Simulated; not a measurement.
# Tc of MoP (P-6m2) from its phonons, part 2 of 2

Aim: the phonon-mediated transition temperature of MoP (P-6m2) at ambient pressure, over a range of μ*. The cell shown first is a relaxed one, from steps not shown here.

DFT PBE, scalar-relativistic, plane waves, PAW; PAW set soft_1.

So far, log mean phonon energy ħω_log (meV): step 2 (electron–phonon run: q 6×6×4, k 12×12×12, scattering …) 27.9; step 3 (k-mesh 18×18×16, scattering mesh 30×30×24) 27.8.

**4. Coupling and resistivity: q 6×6×6, k 18×18×18, scattering 36×36×32**

The next rung changes the q mesh, which sets the reach of the force constants and couplings; the k mesh of the density and its response; the scattering mesh, which samples the Fermi surface.

The input, input.yaml:

```yaml
crystal:
  lattice:
    - [3.2412405761, 0.0, 0.0]
    - [-1.620620288, 2.8069966787, 0.0]
    - [0.0, 0.0, 3.1943006622]
  atoms:
    - { symbol: Mo, position: [0.0, 0.0, 0.0] }
    - { symbol: P, position: [0.3333333333, 0.6666666667, 0.5] }
kpoints:
  mp_grid: { grid: [18, 18, 18] }
hamiltonian:
  xc: pbe
  pseudopotentials: { kind: paw, paw: { folder: soft_1 } }
scf:
  occupations: { method: methfessel_paxton, width: 0.2 }
output:
  eigenvalues: true
phonons:
  method: dfpt
  qmesh: [6, 6, 6]
  temperatures: { t_max: 1000, t_step: 50 }
  qpath:
    path:
      - [[0.0, 0.0, 0.0], [0.5, 0.0, 0.0], [0.33333333, 0.33333333, 0.0], [0.0, 0.0, 0.0], [0.0, 0.0, 0.5], [0.5, 0.0, 0.5], [0.33333333, 0.33333333, 0.5], [0.0, 0.0, 0.5]]
      - [[0.5, 0.0, 0.5], [0.5, 0.0, 0.0]]
    npoints: 6
  electrical_resistivity:
    mesh: [36, 36, 32]
    temperatures: [20.0, 50.0, 80.0, 100.0, 150.0, 200.0, 273.0, 300.0, 400.0, 500.0, 600.0, 800.0]
  superconductivity: { mesh: [36, 36, 32] }
```

The run is started by

```bash
$ dft run input.yaml --threads 16 --pin off --max-ram 92160MiB --backend cuda --events-out ev --progress --plain --runs-dir out --max-vram 78GiB
```

Numbers of over 12 decimals in the logs are rounded to 6 here.

Output:

```text
[...]
Crystal: 2 atoms, lattice volume = 29.062 Å³
Basis set: ecut = 420 eV, 575 PW (Γ), exchange–correlation on 48×48×48 points (8 copies of the dense FFT grid, shifted against one another)
Bands: 14, of which v1, the nominal top of the filled ones, is band 10 counted from 1 (9 counted from 0)
Symmetry: 12 space group operations
k-points: 370 of 5832 (time reversal used)
[...]
SCF iter   1: F=—  HF=-5714.075272 eV  |F-HF|=—  |Δ(HF+E_count)|=         —  Δρ=9.52e-2  dr2=3.86e0  ethr=3.10e-3  ⟨swp⟩=5.1  Hψ=30834  notcnv=0
[...]
SCF iter   2: F=—  HF=-5713.534929 eV  |F-HF|=—  |Δ(HF+E_count)|=   5.40e-1  S|Δr|=    0.00e0  Δρ=6.45e-2  dr2=1.82e0  ethr=3.10e-3  ⟨swp⟩=2.1  Hψ=9877  notcnv=0
[...]
SCF iter   9: F=-5713.101354 eV  HF=-5713.101354 eV  |F-HF|=0.00e0  |Δ(HF+E_count)|=  6.55e-11  S|Δr|=    0.00e0  Δρ=7.59e-8  dr2=1.21e-12  ethr=1.00e-12  ⟨swp⟩=6.0  Hψ=24122  notcnv=0
SCF 1 converged in 9 iterations: F = -5713.101354 eV  dr2 = 1.21e-12
[...]
SCF 2 converged in 9 iterations: F = -5713.101354 eV  dr2 = 1.15e-12
[...]
SCF converged after 9 iterations
[...]
not converged in the mesh (the resistivity at 20 K by 7.83 %): between neighbouring meshes, the two finest first, λ moves by 0.15 % and 2.97 %, λ_tr by 0.33 % and 0.97 % and the resistivity by up to 7.83 % and 25.41 %; an estimate, no bound, puts it up to 9.3e-7 % above the Boltzmann equation's exact value after up to 9 iterations (at most 30 are made, fewer where the estimate is under 1.0e-6 % of each spin channel's own resistivity)
  vibrations of 216 cells: unjudged by the run; compare a larger repeat
[...]
--- Superconductivity: potentials and phonons of a 6×6×6 supercell ---
           mesh         λ    ħω_log (meV)  μ* declared at (meV)
       36×36×32    0.2698          27.854               32.775
       18×18×16    0.2702          28.018               32.961
          9×9×8    0.2621          27.846               32.667
  λ by the species' shares of the modes' patterns: Mo 0.1676, P 0.1022
[...]
0.08      0.151         0.152         0.140         0.140         0.303         0.303          0.303
      0.10      0.048         0.049    none_found    none_found         0.145         0.145          0.145
      0.12      0.010         0.010    none_found    none_found    none_found    none_found     none_found
      0.13      0.004         0.004    none_found    none_found    none_found    none_found     none_found
      0.14      0.001         0.001    none_found    none_found    none_found    none_found     none_found
      0.16      0.000         0.000    none_found    none_found    none_found    none_found     none_found
      0.20      0.000         0.000    none_found    none_found    none_found    none_found     none_found
  none_found: no transition down to 0.1 K
[...]
vibrations of 216 cells: unjudged by the run; compare a larger repeat
[...]
```

Wall time 3.7 min (1 × NVIDIA GB200 with 16 threads of Arm Neoverse V2, shared host); peak memory 9.8 GiB; 32 min of CPU time.

This step gave:

- zero-point energy: 0.1050 eV/cell
- highest frequency, solved or plainly interpolated: 431.9 cm⁻¹
- coupling constant λ: 0.2698
- density of states at the Fermi level: 0.4 states/eV a spin and cell
- log mean phonon energy ħω_log: 27.85 meV
- transport coupling constant λ_tr: 0.3093, 0.3093, 0.3324 (xx, yy, zz)
- Drude plasma energy: 5.088, 5.088, 5.931 eV (xx, yy, zz)
- resistivity times mean free path: 12.74, 12.74, 9.077 × 10⁻¹⁶ Ω m² (xx, yy, zz)
- second-moment phonon energy ħω₂: 32.77 meV
- coupling λ by branch: 0.0911, 0.0564, 0.0357, 0.0261, 0.0218, 0.0386 (branches by rank of frequency)

An empty cell: under 1 mK by a formula, or no transition down to the floor of the Eliashberg search. Transition temperatures:

```tsv
μ*	McMillan Tc (K)	Allen–Dynes Tc (K)	isotropic Fermi-surface Tc (K)	isotropic full bandwidth Tc (K)	anisotropic Fermi-surface Tc (K)	anisotropic full bandwidth Tc (K)	anisotropic narrow window Tc (K)
0.08	0.151	0.152	0.14	0.14	0.303	0.303	0.303
0.1	0.0482	0.0486	-	-	0.145	0.145	0.145
0.12	0.0102	0.0103	-	-	-	-	-
0.13	0.00372	0.00375	-	-	-	-	-
0.14	0.00109	0.0011	-	-	-	-	-
0.16	-	-	-	-	-	-	-
0.2	-	-	-	-	-	-	-
```

The Eliashberg function α²F has structure finer than the step of the table below, so its rows give means over 2 meV, whole bins alone (the curve runs from 0.21 to 53.5 meV). Peaks (meV: height): α²F 21.6: 0.405, 26.6: 0.188, 30.8: 0.0841, 46.4: 0.313, 49.3: 0.278; α²F tr 21.6: 0.584, 26.6: 0.250, 46.4: 0.436, 49.3: 0.323.

Table of Eliashberg function α²F by phonon energy; means over each step:

```tsv
phonon energy (meV)	α²F	α²F tr
2	9.0e-5	0
4	4.1e-4	4.5e-5
6	9.3e-4	3.0e-4
8	0.00185	8.9e-4
10	0.00395	0.00301
12	0.00861	0.00806
14	0.0173	0.0173
16	0.0368	0.0379
18	0.0641	0.0720
20	0.133	0.173
22	0.246	0.341
24	0.166	0.205
26	0.135	0.177
28	0.118	0.163
30	0.0553	0.0679
32	0.0359	0.0449
34	7.9e-4	5.7e-4
36	1.4e-4	6.7e-5
38	0.00276	0.00200
40	0.0183	0.0143
42	0.0780	0.0804
44	0.151	0.148
46	0.219	0.270
48	0.146	0.163
50	0.232	0.234
52	0.162	0.0923
```

The Eliashberg function α²F has structure finer than the step of the table below, so its rows give means over 1 meV, whole bins alone (the curve runs from 0.21 to 53.5 meV). Peaks (meV: height): α²F 21.6: 0.405, 26.6: 0.188, 30.8: 0.0841, 46.4: 0.313, 49.3: 0.278; Mo 21.6: 0.34, 26.6: 0.181, 30.8: 0.0756, 46.4: 0.0701; P 21.6: 0.0645, 46.4: 0.243, 49.3: 0.245.

The Eliashberg function α²F by phonon energy; means over each step:

```tsv
phonon energy (meV)	α²F	Mo	P
1	1.5e-6	1.5e-6	0
2	9.0e-5	8.1e-5	0
3	2.1e-4	1.6e-4	5.6e-5
4	4.0e-4	3.0e-4	1.0e-4
5	6.4e-4	4.6e-4	1.5e-4
6	9.0e-4	6.8e-4	2.2e-4
7	0.00135	9.7e-4	3.4e-4
8	0.00183	0.00136	4.5e-4
9	0.00254	0.00191	6.3e-4
10	0.00388	0.00291	9.9e-4
11	0.00580	0.00430	0.00145
12	0.00851	0.00636	0.00218
13	0.0121	0.00897	0.00311
14	0.0168	0.0125	0.00433
15	0.0255	0.0190	0.00657
16	0.0369	0.0275	0.00939
17	0.0485	0.0364	0.0121
18	0.0634	0.0481	0.0153
19	0.0841	0.0647	0.0193
20	0.126	0.0995	0.0267
21	0.236	0.193	0.0422
22	0.265	0.221	0.0433
23	0.164	0.138	0.0257
24	0.170	0.148	0.0215
25	0.144	0.130	0.0136
26	0.122	0.115	0.00725
27	0.173	0.168	0.00539
28	0.128	0.126	0.00196
29	0.0378	0.0366	0.00119
30	0.0551	0.0486	0.00648
31	0.0753	0.0682	0.00710
32	0.0313	0.0289	0.00246
33	0.00487	0.00438	5.2e-4
34	2.2e-4	2.2e-4	1.4e-5
35	0	0	0
36	4.0e-5	0	3.0e-5
37	8.3e-4	1.8e-5	7.8e-4
38	0.00248	1.4e-4	0.00234
39	0.00703	4.9e-4	0.00654
40	0.0183	0.00121	0.0171
41	0.0315	0.00265	0.0288
42	0.0779	0.00636	0.0716
43	0.127	0.0140	0.113
44	0.152	0.0224	0.130
45	0.170	0.0306	0.140
46	0.240	0.0511	0.189
47	0.179	0.0408	0.139
48	0.116	0.0191	0.0964
49	0.241	0.0297	0.212
50	0.235	0.0268	0.208
51	0.187	0.0186	0.168
52	0.172	0.0137	0.159
53	0.0850	0.00415	0.0808
```

Anisotropic full-bandwidth solution, weighted at the Fermi level. Gaps:

```tsv
mu*	T (K)	mean gap (meV)	5 % (meV)	95 % (meV)	mean Z
0.1	0.0364	0.0173	0.00322	0.0259	1.27
0.1	0.0727	0.0164	0.00298	0.0245	1.27
0.1	0.109	0.0132	0.00235	0.0196	1.27
0.1	0.131	0.00891	0.00157	0.0133	1.27
```

The share of the Fermi-level states by lambda of a state:

```tsv
lambda of a state	share of the Fermi-level states
0.159	0.136
0.170	0.0941
0.182	0.0015
0.193	0
0.205	1.0e-4
0.216	0.0017
0.228	0.0036
0.239	0.0134
0.251	0.0197
0.263	0.0501
0.274	0.0889
0.286	0.092
0.297	0.246
0.309	0.0828
0.320	0.0346
0.332	0.0262
0.343	0.0215
0.355	0.0189
0.366	0.0211
0.378	0.0177
0.390	0.0068
0.401	0.02
0.413	0.003
0.424	1.0e-4
```

**5. What came out**

| Property | Result |
| --- | --- |
| meshes | q 6×6×6, k 18×18×18, scattering 36×36×32 |
| coupling constant λ | 0.270 |
| log mean phonon energy ħω_log | 27.9 meV |
| Allen–Dynes Tc at μ* = 0.1 | 0.0486 K |
| Allen–Dynes Tc at μ* = 0.13 | 0.00375 K |
| anisotropic Eliashberg Tc at μ* = 0.1 | 0.145 K |

In the last run (PBE, q 6×6×6, k 18×18×18, scattering 36×36×32), with λ = 0.27 and ħω_log = 27.9 meV, Tc at μ* = 0.13 is 0.0037 K by McMillan's formula and 0.0037 K by Allen and Dynes's. In that run Allen and Dynes's formula gives no transition above 0.05 K at μ* = 0.10 or more. The run's transport test calls it not converged in the mesh. Over the runs, λ takes the values 0.266, 0.270 and 0.270, in the order shown. μ* is a typed number, phonons are harmonic, and spin fluctuations are left out; at μ* = 0.13 McMillan's formula turns 1 % in λ into about 21 % in Tc.

[Logs are printed without paths, hosts, clocks, repeated set-up lines and the standing remarks that a program may print on its own settings, such as how far it seeks lower states.]

[Hosts, paths, dates, database ids (printed as entryN), source tags and the programs' standing remarks are cut or masked in the printed files.]
